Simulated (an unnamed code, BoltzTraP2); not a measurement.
# MoS2: band edges, effective masses and transport, part 3 of 4

Wanted: the gap, valleys, effective masses and constant-relaxation-time transport of MoS2.

unnamed code; DFT PBEsol, scalar-relativistic, plane waves, PAW.

So far, gap on the ground-state mesh (eV): step 2 (a first look on a coarse mesh) 0.896; step 3 (relaxing cell and atoms, k-mesh 12×12×12, smearing width 0.02 eV) 1.00. The relaxed cell has a = 3.143, c = 18.846 Å (conventional setting).

## 4. Tighter thresholds

The runs that follow take small differences, which need a base closer to rest than an ordinary relaxation gives.

File input.yaml:

```yaml
crystal:
  lattice:
    - [1.5715565282, 0.9073384144, 6.2818355385]
    - [-1.5715565282, 0.9073384144, 6.2818355385]
    - [0.0, -1.8146773395, 6.2818354647]
  atoms:
    - { symbol: Mo, position: [1.0001015366, 0.0001015366, 0.0001015366] }
    - { symbol: S, position: [0.2507718236, 0.2507718236, 0.2507718236] }
    - { symbol: S, position: [0.4161266398, 0.4161266398, 0.4161266398] }
kpoints:
  mp_grid: { grid: [12, 12, 12] }
hamiltonian:
  xc: pbesol
scf:
  occupations: { method: fixed }
output:
  forces: true
  stress: true
  eigenvalues: true
  write_density: true
  write_potential: true
  elf: true
  volumetric_format: npy
relax:
  adjacent_minimum: "off"
  f_tol: 0.001
  max_steps: 60
  cell: { stress_tol: 0.01 }
```

On the command line:

```sh
> dft run input.yaml --threads 2 --pin off --max-ram 5120MiB --backend cpu --events-out ev --progress --plain --runs-dir out
```

Numbers of over 12 decimals in the logs are rounded to 6 here.

The log of the run:

```text
[...]
Crystal: 3 atoms, lattice volume = 53.745 Å³
Basis set: ecut = 420 eV, 1029 PW (Γ), FFT grids on a1−a2, a2, −a2+a3, exchange–correlation on 48×90×48 points (8 copies of the dense FFT grid, shifted against one another)
Bands: 17, of which v1, the nominal top of the filled ones, is band 13 counted from 1 (12 counted from 0)
Symmetry: 6 space group operations
[...]
k-points: 189 of 1728 (time reversal used)
[...]
SCF iter   1: F=—  HF=-6670.165914 eV  |F-HF|=—  |Δ(HF+E_count)|=         —  Δρ=6.78e-3  dr2=1.99e-2  ethr=1.77e-3  ⟨swp⟩=5.0  Hψ=15143  notcnv=0  defer=341
[...]
SCF iter   8: F=-6670.167980 eV  HF=-6670.167980 eV  |F-HF|=3.19e-9  |Δ(HF+E_count)|=   1.60e-7  Δρ=4.26e-6  dr2=6.37e-9  ethr=3.85e-10  ⟨swp⟩=11.0  Hψ=25171  notcnv=0
SCF 1 converged in 8 iterations: F = -6670.167980 eV  dr2 = 6.37e-9
[...]
relax step   1: F+E_penalty+E_count = -6670.16797990 eV  Δ(F+E_penalty+E_count) = +0.000e0 eV  max|allowed force component| = 2.553e-4 eV/Å  Δτ_max = 0.0000 Å  P = +0.002 GPa  Ω = 53.745 Å³  (8 SCF iters, dr2 threshold 1.00e-7 eV, accepted)
[...]
SCF iter   7: F=-6670.167980 eV  HF=-6670.167980 eV  |F-HF|=0.00e0  |Δ(HF+E_count)|=  9.09e-13  Δρ=3.88e-8  dr2=5.07e-13  ethr=1.00e-12  ⟨swp⟩=8.1  Hψ=19147  notcnv=0
SCF 2 converged in 7 iterations: F = -6670.167980 eV  dr2 = 5.07e-13
relax step   2: F+E_penalty+E_count = -6670.16797990 eV  Δ(F+E_penalty+E_count) = -2.710e-9 eV  max|allowed force component| = 2.323e-4 eV/Å  Δτ_max = 0.0000 Å  P = +0.002 GPa  Ω = 53.745 Å³  stress off target by 6.45e-3 GPa  SCF on the basis re-selected at this cell (its energy is not comparable with the rows above)  (7 SCF iters)
[...]
SCF converged after 7 iterations
Free energy (F): -6670.167980 eV
[...]
Internal energy: -6670.167980 eV  (E = F + TS)
E sigma→0 (E₀):  -6670.167980 eV
Fermi energy:    10.678190 eV
[...]
--- Forces (eV/Å), atoms counted from 1 ---
  atom   1  Mo     0.00000000     0.00000000    -0.00023236
  atom   2  S     -0.00000000    -0.00000000     0.00021168
  atom   3  S     -0.00000000    -0.00000000     0.00002065
  max |Σ_I F_I| component: 3.26e-8 eV/Å
--- Stress (GPa, compression-positive) ---
       -0.000499       0.000000       0.000000
        0.000000      -0.000499      -0.000000
        0.000000      -0.000000       0.006446
  P = ⅓ Tr σ = 0.0018 GPa (0.018 kbar)
--- Band table (eV; the first three rows and the last of 189) ---
  k-point 0: bands = [... 9 lower, 8.5815, 8.5815, 9.3567, 9.5218, 12.9010, 12.9010, 13.2694, 13.2694]
  k-point 1: bands = [... 9 lower, 8.1228, 8.4069, 9.4555, 9.6603, 12.8026, 12.8986, 13.0759, 13.1599]
  k-point 2: bands = [... 9 lower, 7.8798, 7.9984, 9.3929, 9.6177, 12.2406, 12.8706, 12.9113, 13.5006]
  k-point 188: bands = [... 9 lower, 7.4309, 8.6026, 8.6026, 10.6782, 12.9761, 12.9761, 13.1643, 13.1643]
--- Relaxed structure (1 steps of the walk, 1 accepted, 1 SCFs on fresh bases) ---
[...]
cell:  # Å, volume = 53.7449 Å³
    - [1.571557, 0.907338, 6.281836]
    - [-1.571557, 0.907338, 6.281836]
    - [0.0, -1.814677, 6.281835]
  atoms:
    - { symbol: Mo, position: [1.0001015366, 0.000101537, 0.000101537] }
    - { symbol: S, position: [0.2507718236, 0.2507718236, 0.250772] }
    - { symbol: S, position: [0.416127, 0.416127, 0.416127] }
```

Wall time 17 s (2 threads of Intel Xeon Platinum 8375C at 2.90GHz (Ice Lake), shared host); peak memory 0.56 GiB.

Little changed from the start: no atom moved by 0.005 Å and no cell edge by 0.1 %.

This step gave:

```
pressure : 0.001816 GPa
```

ELF in the ac plane of the conventional cell at fractional y = 0.000, with atoms of Mo and S within 0.2 Å of it. It is the smooth field of the valence electrons, not physical close to the nuclei.

Values, 24 rows by 14 columns, each cell a mean:
```
0.59 0.61 0.56 0.43 0.31 0.31 0.38 0.42 0.36 0.28 0.32 0.47 0.59 0.61
0.24 0.25 0.30 0.41 0.55 0.67 0.71 0.72 0.71 0.64 0.52 0.36 0.26 0.23
0.09 0.11 0.21 0.36 0.54 0.68 0.73 0.75 0.73 0.64 0.49 0.30 0.15 0.10
0.01 0.02 0.04 0.08 0.14 0.20 0.24 0.26 0.24 0.18 0.12 0.06 0.03 0.01
0.01 0.02 0.05 0.12 0.22 0.32 0.38 0.40 0.37 0.29 0.19 0.10 0.04 0.02
0.04 0.06 0.17 0.36 0.57 0.73 0.79 0.80 0.77 0.68 0.51 0.31 0.13 0.06
0.11 0.13 0.21 0.34 0.49 0.61 0.66 0.68 0.65 0.57 0.45 0.31 0.19 0.13
0.33 0.31 0.26 0.23 0.23 0.27 0.31 0.32 0.29 0.24 0.22 0.24 0.29 0.33
0.28 0.27 0.24 0.23 0.25 0.29 0.33 0.34 0.32 0.27 0.23 0.23 0.25 0.27
0.08 0.11 0.21 0.38 0.55 0.69 0.74 0.76 0.73 0.64 0.50 0.33 0.18 0.11
0.03 0.05 0.14 0.31 0.52 0.69 0.76 0.78 0.74 0.63 0.46 0.26 0.11 0.05
0.11 0.09 0.07 0.08 0.13 0.22 0.29 0.31 0.28 0.20 0.12 0.08 0.08 0.10
0.83 0.80 0.73 0.60 0.41 0.18 0.07 0.04 0.09 0.25 0.47 0.64 0.76 0.81
0.46 0.56 0.75 0.83 0.76 0.50 0.24 0.15 0.30 0.60 0.79 0.81 0.69 0.52
0.41 0.52 0.70 0.76 0.66 0.43 0.24 0.17 0.27 0.52 0.71 0.76 0.66 0.49
0.39 0.39 0.37 0.31 0.25 0.24 0.28 0.30 0.28 0.25 0.27 0.32 0.37 0.39
0.50 0.50 0.48 0.41 0.31 0.24 0.23 0.24 0.24 0.27 0.35 0.44 0.49 0.50
0.28 0.41 0.67 0.79 0.72 0.49 0.27 0.19 0.32 0.58 0.75 0.77 0.59 0.36
0.66 0.72 0.82 0.83 0.72 0.45 0.21 0.12 0.25 0.56 0.77 0.84 0.79 0.70
0.68 0.65 0.56 0.43 0.28 0.13 0.06 0.04 0.06 0.16 0.31 0.47 0.60 0.66
0.05 0.05 0.07 0.12 0.22 0.34 0.43 0.45 0.41 0.30 0.18 0.09 0.05 0.05
0.11 0.15 0.25 0.41 0.58 0.70 0.75 0.76 0.75 0.68 0.54 0.35 0.19 0.13
0.31 0.30 0.30 0.36 0.49 0.61 0.67 0.68 0.66 0.58 0.45 0.33 0.29 0.30
0.54 0.62 0.64 0.51 0.31 0.25 0.31 0.35 0.30 0.25 0.37 0.56 0.65 0.59
```
Columns run along a (3.1 Å), rows up along c (18.8 Å), edges of the conventional cell, whose origin can differ from the input's. Atoms in or near the plane, at fractional coordinates: Mo at (0.00, 0.00), S at (0.00, 0.25), S at (0.00, 0.42).

Electrostatic potential energy in the ac plane of the conventional cell at fractional y = 0.000, with atoms of Mo and S within 0.2 Å of it. With pseudopotentials it is smooth inside the atoms' cores, unlike the true potential.

Values in eV, 24 rows by 14 columns, each cell a mean:
```
-28 -28 -24 -15  -2   7  10  10   9   5  -5 -18 -26 -28
  5   6   8   9   9   7   5   4   5   8   9   9   7   6
 15  14  14  13  12  10   8   7   8  10  12  13  14  15
 15  15  15  15  15  15  15  15  15  15  15  15  15  15
 15  15  15  15  15  14  14  14  14  14  15  15  15  15
 14  14  14  12  11   8   6   5   6   9  11  13  14  14
 14  14  13  11   9   7   4   4   5   7  10  12  13  14
 13  12  11   9   5   0  -4  -6  -3   2   6   9  12  13
 13  13  11   9   6   2  -1  -2  -1   4   7  10  12  13
 14  14  13  12   9   6   4   3   5   7  10  12  13  14
 15  15  14  13  12  10   8   7   8  10  12  13  14  15
 15  15  15  15  15  15  15  15  15  15  15  15  15  15
  7   8  10  13  14  15  15  15  15  15  14  12   9   7
-21 -23 -21  -9   5  11  13  14  13  10   2 -13 -23 -23
-21 -22 -17  -5   5   9  10  10  10   8   3  -9 -20 -22
  8   9   9   7   5   0  -4  -5  -3   2   6   8   9   9
  3   4   6   7   6   2   0  -2   0   4   6   7   6   4
-22 -24 -23 -10   4   9  11  11  11   8   1 -14 -25 -24
-19 -20 -15  -3   7  12  14  14  13  11   5  -7 -17 -20
 12  12  13  14  15  15  15  15  15  15  15  14  13  12
 15  15  15  15  15  14  14  14  14  14  15  15  15  15
 14  14  13  12  11   8   6   5   6   9  11  13  14  14
 -2  -1   3   6   8   7   7   6   7   8   8   5   2  -1
-30 -30 -28 -21  -5   6  10  10   9   3 -10 -24 -29 -30
```
Columns run along a (3.1 Å; values clipped at the 3rd and 97th percentile), rows up along c (18.8 Å), edges of the conventional cell, whose origin can differ from the input's. Atoms in or near the plane, at fractional coordinates: Mo at (0.00, 0.00), S at (0.00, 0.25), S at (0.00, 0.42).

Valence density in the ac plane of the conventional cell at fractional y = 0.000, with atoms of Mo and S within 0.2 Å of it. It is the smooth field of the valence electrons, not physical close to the nuclei.

Values in e/Å³, 24 rows by 14 columns, each cell a mean:
```
4.6 4.2 2.8 1.4 0.6 0.4 0.3 0.3 0.3 0.4 0.8 1.8 3.3 4.3
0.4 0.4 0.3 0.4 0.4 0.5 0.5 0.5 0.5 0.5 0.4 0.3 0.3 0.4
0.1 0.1 0.1 0.2 0.2 0.3 0.4 0.4 0.4 0.3 0.2 0.1 0.1 0.1
0.0 0.0 0.0 0.0 0.1 0.1 0.1 0.1 0.1 0.1 0.0 0.0 0.0 0.0
0.0 0.0 0.0 0.1 0.1 0.1 0.1 0.1 0.1 0.1 0.1 0.0 0.0 0.0
0.1 0.1 0.1 0.2 0.3 0.4 0.5 0.5 0.5 0.4 0.2 0.2 0.1 0.1
0.1 0.1 0.2 0.2 0.4 0.5 0.6 0.7 0.6 0.5 0.3 0.2 0.1 0.1
0.2 0.2 0.2 0.3 0.4 0.6 0.7 0.8 0.7 0.5 0.3 0.2 0.2 0.2
0.1 0.2 0.2 0.3 0.4 0.5 0.7 0.7 0.6 0.5 0.3 0.2 0.2 0.2
0.1 0.1 0.2 0.2 0.4 0.5 0.6 0.7 0.6 0.5 0.3 0.2 0.1 0.1
0.1 0.1 0.1 0.1 0.2 0.3 0.4 0.4 0.4 0.3 0.2 0.1 0.1 0.1
0.0 0.0 0.0 0.0 0.1 0.1 0.1 0.1 0.1 0.1 0.1 0.0 0.0 0.0
0.4 0.4 0.3 0.2 0.1 0.1 0.0 0.0 0.0 0.1 0.1 0.2 0.3 0.4
0.7 0.9 1.0 0.8 0.5 0.2 0.2 0.1 0.2 0.3 0.6 0.9 1.0 0.8
0.8 0.9 1.0 0.8 0.6 0.4 0.3 0.2 0.3 0.4 0.6 0.9 1.0 0.9
0.4 0.4 0.4 0.4 0.4 0.5 0.6 0.7 0.6 0.5 0.4 0.4 0.4 0.4
0.5 0.5 0.5 0.4 0.4 0.5 0.5 0.5 0.5 0.4 0.4 0.5 0.5 0.5
0.6 0.8 1.1 0.9 0.6 0.3 0.2 0.2 0.3 0.4 0.7 1.0 1.0 0.8
0.9 1.0 0.9 0.7 0.4 0.2 0.1 0.1 0.1 0.3 0.5 0.7 0.9 0.9
0.3 0.2 0.2 0.1 0.1 0.1 0.0 0.0 0.0 0.1 0.1 0.1 0.2 0.2
0.0 0.0 0.0 0.1 0.1 0.1 0.1 0.1 0.1 0.1 0.1 0.1 0.0 0.0
0.1 0.1 0.1 0.2 0.3 0.4 0.4 0.5 0.4 0.4 0.3 0.2 0.1 0.1
0.8 0.7 0.5 0.4 0.4 0.5 0.5 0.5 0.5 0.4 0.4 0.4 0.6 0.7
5.6 5.2 3.7 1.9 0.7 0.4 0.3 0.3 0.3 0.4 1.0 2.4 4.4 5.4
```
Columns run along a (3.1 Å), rows up along c (18.8 Å), edges of the conventional cell, whose origin can differ from the input's. Atoms in or near the plane, at fractional coordinates: Mo at (0.00, 0.00), S at (0.00, 0.25), S at (0.00, 0.42).

## 5. Bands over the whole zone

A mesh of 18×18×18 points at fixed density shows where the extrema lie and feeds the interpolation.

File input.yaml:

```yaml
crystal:
  lattice:
    - [1.5715565282, 0.9073384143, 6.2818355385]
    - [-1.5715565282, 0.9073384143, 6.2818355385]
    - [0.0, -1.8146773395, 6.2818354647]
  atoms:
    - { symbol: Mo, position: [1.0001015366, 0.0001015366, 0.0001015366] }
    - { symbol: S, position: [0.2507718236, 0.2507718236, 0.2507718236] }
    - { symbol: S, position: [0.4161266398, 0.4161266398, 0.4161266398] }
kpoints:
  mp_grid: { grid: [12, 12, 12] }
  band_path:
    path:
      - [[0.0, 0.0, 0.0], [-0.5, -0.5, -0.5], [-0.5, -0.18057498, -0.81942502]]
      - [[-0.18057498, 0.18057498, -0.5], [0.0, 0.0, -0.5], [0.0, 0.0, 0.0], [0.0, 0.34028749, -0.34028749]]
      - [[-0.34028749, 0.0, -0.65971251], [-0.5, 0.0, -0.5], [0.0, 0.0, 0.0]]
    npoints: 8
hamiltonian:
  xc: pbesol
scf:
  occupations: { method: gaussian, width: 0.01 }
  n_extra_bands: 9
output:
  eigenvalues: true
  boltztrap: { nscf_kmesh: [18, 18, 18] }
checkpoint:
  read: start.run
  write: ck
  compress: false
  write_wavefunctions: false
  write_every: 100000
```

The log of the run:

```text
Warning: checkpoint.read: basis.xc_grid differs: saved 2, current 1 (points along each axis for each point of the dense box; where the key is left out runs that use forces, runs that use the stress, dielectric runs by a finite field, finite-displacement phonons, runs of phonons.displacement_patterns under a GGA or a meta-GGA, phonons by method: dfpt, dielectric runs by the response, runs on support functions, runs on [...]
Warning: checkpoint.read: basis.fft_grid_basis: the saved state records [[1, -1, 0], [0, 1, 0], [0, -1, 1]]; without it this run's FFT boxes would lie on [[1, 0, -1], [0, 1, -1], [0, 0, 1]]; this run lays them on the saved basis, on which the saved density and orbitals are stored
[...]
Crystal: 3 atoms, lattice volume = 53.745 Å³
Basis set: ecut = 420 eV, 1029 PW (Γ), FFT grids on a1−a2, a2, −a2+a3
Bands: 22, of which v1, the nominal top of the filled ones, is band 13 counted from 1 (12 counted from 0)
Symmetry: 6 space group operations
[...]
k-points: 189 of 1728 (time reversal used)
[...]
SCF iter   3: F=-6670.168018 eV  HF=-6670.168018 eV  |F-HF|=2.01e-10  |Δ(HF+E_count)|=  1.37e-10  Δρ=6.63e-7  dr2=2.47e-10  ethr=1.89e-12  ⟨swp⟩=1.0  Hψ=9832  notcnv=0
SCF 1 converged in 3 iterations: F = -6670.168018 eV  dr2 = 2.47e-10
[...]
NSCF: frozen V_eff on 59 k-points
[...]
SCF converged after 3 iterations
Free energy (F): -6670.168018 eV
[...]
Internal energy: -6670.168018 eV  (E = F + TS)
E sigma→0 (E₀):  -6670.168018 eV
Fermi energy:    11.180421 eV
[...]
--- Band table (eV; the first three rows and the last of 189) ---
  k-point 0: bands = [... 9 lower, 8.5815, 8.5815, 9.3567, 9.5218, 12.9010, 12.9010, 13.2694, 13.2694, ... 5 higher]
  k-point 1: bands = [... 9 lower, 8.1228, 8.4069, 9.4555, 9.6603, 12.8026, 12.8986, 13.0759, 13.1599, ... 5 higher]
  k-point 2: bands = [... 9 lower, 7.8798, 7.9984, 9.3929, 9.6177, 12.2406, 12.8706, 12.9113, 13.5006, ... 5 higher]
  k-point 188: bands = [... 9 lower, 7.4309, 8.6026, 8.6026, 10.6782, 12.9761, 12.9761, 13.1643, 13.1643, ... 5 higher]
```

Elapsed: 27 s, on 2 threads; peak memory 0.61 GiB; 53 s of CPU time.

Electronic bands along the path, in eV, zero at the Fermi level of the run; v1 is the highest filled band, c1 the lowest empty one:

| point | v4 | v3 | v2 | v1 | c1 | c2 | c3 | c4 |
| --- | --- | --- | --- | --- | --- | --- | --- | --- |
| Γ | -2.60 | -2.60 | -1.82 | -1.66 | 1.72 | 1.72 | 2.09 | 2.09 |
| halfway | -3.08 | -2.59 | -2.59 | -0.80 | 1.75 | 1.75 | 2.04 | 2.04 |
| T | -3.75 | -2.58 | -2.58 | -0.50 | 1.80 | 1.80 | 1.98 | 1.98 |
| halfway | -4.42 | -3.09 | -2.29 | -1.90 | 1.08 | 1.45 | 1.75 | 3.18 |
| H2 | -4.73 | -4.17 | -3.25 | -1.14 | 0.71 | 1.85 | 2.63 | 3.92 |
| jump to H0 | -4.73 | -4.17 | -3.25 | -1.14 | 0.71 | 1.85 | 2.63 | 3.92 |
| halfway | -4.24 | -3.54 | -2.97 | -1.45 | 1.08 | 1.96 | 2.26 | 3.63 |
| L | -4.35 | -2.80 | -1.94 | -1.88 | 1.29 | 1.69 | 3.05 | 3.16 |
| halfway | -3.64 | -2.84 | -2.10 | -1.95 | 0.80 | 1.42 | 2.19 | 2.72 |
| Γ | -2.60 | -2.60 | -1.82 | -1.66 | 1.72 | 1.72 | 2.09 | 2.09 |
| halfway | -4.19 | -3.08 | -1.97 | -1.92 | 0.49 | 1.44 | 1.89 | 3.31 |
| S0 | -4.74 | -4.11 | -3.29 | -1.12 | 0.68 | 1.85 | 2.62 | 3.93 |
| jump to S2 | -4.74 | -4.11 | -3.29 | -1.12 | 0.68 | 1.85 | 2.62 | 3.93 |
| halfway | -4.42 | -3.55 | -3.16 | -1.39 | 1.20 | 2.09 | 2.58 | 3.23 |
| F | -4.30 | -3.31 | -2.09 | -1.71 | 1.26 | 1.82 | 2.60 | 3.52 |
| halfway | -3.61 | -2.88 | -2.40 | -1.82 | 0.94 | 1.30 | 2.14 | 2.86 |
| Γ | -2.60 | -2.60 | -1.82 | -1.66 | 1.72 | 1.72 | 2.09 | 2.09 |

The path shows an indirect gap of 1.00 eV (valence top at T, conduction bottom between Γ and S0). The least direct gap is 1.81 eV.

## 6. Locating the extrema

An extremum need not lie on a mesh point. Small steps around each candidate give slope and curvature, and a Newton step moves towards the true extremum.

input.yaml, the sections that differ from step 5:

```yaml
kpoints:
  mp_grid: { grid: [12, 12, 12] }
output:
  eigenvalues: true
  eigenstates:
    kpoints:
      - [0.0, 0.166666667, -0.166666667]
      - [0.016203935, 0.150462732, -0.166666667]
      - [0.009355344, 0.176022011, -0.185377361]
      - [0.06477047, 0.231437136, -0.101896198]
      - [0.01807314, 0.161823982, -0.179897125]
      - [0.004842685, 0.148593527, -0.153436208]
      - [0.05725755, 0.201008393, -0.120867029]
      - [-0.034341726, 0.109409116, -0.212466304]
      [... 30 more points cut here ...]
# crystal, hamiltonian, scf, checkpoint: as in step 5
```

The log of the run:

```text
[...]
Crystal: 3 atoms, lattice volume = 53.745 Å³
Basis set: ecut = 420 eV, 1029 PW (Γ), FFT grids on a1−a2, a2, −a2+a3
Bands: 22, of which v1, the nominal top of the filled ones, is band 13 counted from 1 (12 counted from 0)
Symmetry: 6 space group operations
[...]
k-points: 189 of 1728 (time reversal used)
[...]
SCF iter   3: F=-6670.168018 eV  HF=-6670.168018 eV  |F-HF|=2.01e-10  |Δ(HF+E_count)|=  1.37e-10  Δρ=6.63e-7  dr2=2.47e-10  ethr=1.89e-12  ⟨swp⟩=1.0  Hψ=9832  notcnv=0
SCF 1 converged in 3 iterations: F = -6670.168018 eV  dr2 = 2.47e-10
[...]
SCF converged after 3 iterations
Free energy (F): -6670.168018 eV
[...]
Internal energy: -6670.168018 eV  (E = F + TS)
E sigma→0 (E₀):  -6670.168018 eV
Fermi energy:    11.180421 eV
[...]
--- Band table (eV; the first three rows and the last of 189) ---
  k-point 0: bands = [... 9 lower, 8.5815, 8.5815, 9.3567, 9.5218, 12.9010, 12.9010, 13.2694, 13.2694, ... 5 higher]
  k-point 1: bands = [... 9 lower, 8.1228, 8.4069, 9.4555, 9.6603, 12.8026, 12.8986, 13.0759, 13.1599, ... 5 higher]
  k-point 2: bands = [... 9 lower, 7.8798, 7.9984, 9.3929, 9.6177, 12.2406, 12.8706, 12.9113, 13.5006, ... 5 higher]
  k-point 188: bands = [... 9 lower, 7.4309, 8.6026, 8.6026, 10.6782, 12.9761, 12.9761, 13.1643, 13.1643, ... 5 higher]
```

Run time: 13 s. Hardware: 2 threads; peak memory 0.56 GiB.

## 7. Locating the extrema

input.yaml, the sections that differ from step 6:

```yaml
output:
  eigenvalues: true
  eigenstates:
    kpoints:
      - [0.0, 0.180557966, -0.180557966]
      - [0.005401312, 0.175156655, -0.180557966]
      - [0.003118448, 0.183676415, -0.186794864]
      - [0.021590157, 0.202148123, -0.15896781]
      - [0.00602438, 0.178943738, -0.184968119]
      - [0.001614228, 0.174533587, -0.176147814]
      - [0.01908585, 0.192005208, -0.165291421]
      - [-0.011447242, 0.161472116, -0.195824512]
      [... 30 more points cut here ...]
# crystal, kpoints, hamiltonian, scf, checkpoint: as in step 6
```

The log of the run:

```text
[...]
Crystal: 3 atoms, lattice volume = 53.745 Å³
Basis set: ecut = 420 eV, 1029 PW (Γ), FFT grids on a1−a2, a2, −a2+a3
Bands: 22, of which v1, the nominal top of the filled ones, is band 13 counted from 1 (12 counted from 0)
Symmetry: 6 space group operations
[...]
k-points: 189 of 1728 (time reversal used)
[...]
--- Band table (eV; the first three rows and the last of 189) ---
  k-point 0: bands = [... 9 lower, 8.5815, 8.5815, 9.3567, 9.5218, 12.9010, 12.9010, 13.2694, 13.2694, ... 5 higher]
  k-point 1: bands = [... 9 lower, 8.1228, 8.4069, 9.4555, 9.6603, 12.8026, 12.8986, 13.0759, 13.1599, ... 5 higher]
  k-point 2: bands = [... 9 lower, 7.8798, 7.9984, 9.3929, 9.6177, 12.2406, 12.8706, 12.9113, 13.5006, ... 5 higher]
  k-point 188: bands = [... 9 lower, 7.4309, 8.6026, 8.6026, 10.6782, 12.9761, 12.9761, 13.1643, 13.1643, ... 5 higher]
[key lines of the parts left out:]
SCF converged after 3 iterations
Free energy (F): -6670.168018 eV
Fermi energy:    11.180421 eV
```

The job ended after 12 s (2 threads; peak memory 0.55 GiB; 23 s of CPU time).

(Continued in part 4 of 4.)

[Launcher and loader lines and one remark on files are left out of these logs.]

[Logs are printed without paths, hosts, clocks, repeated set-up lines and the standing remarks that a program may print on its own settings, such as how far it seeks lower states.]

[Hosts, paths, dates, database ids (printed as entryN), source tags and the programs' standing remarks are cut or masked in the printed files.]
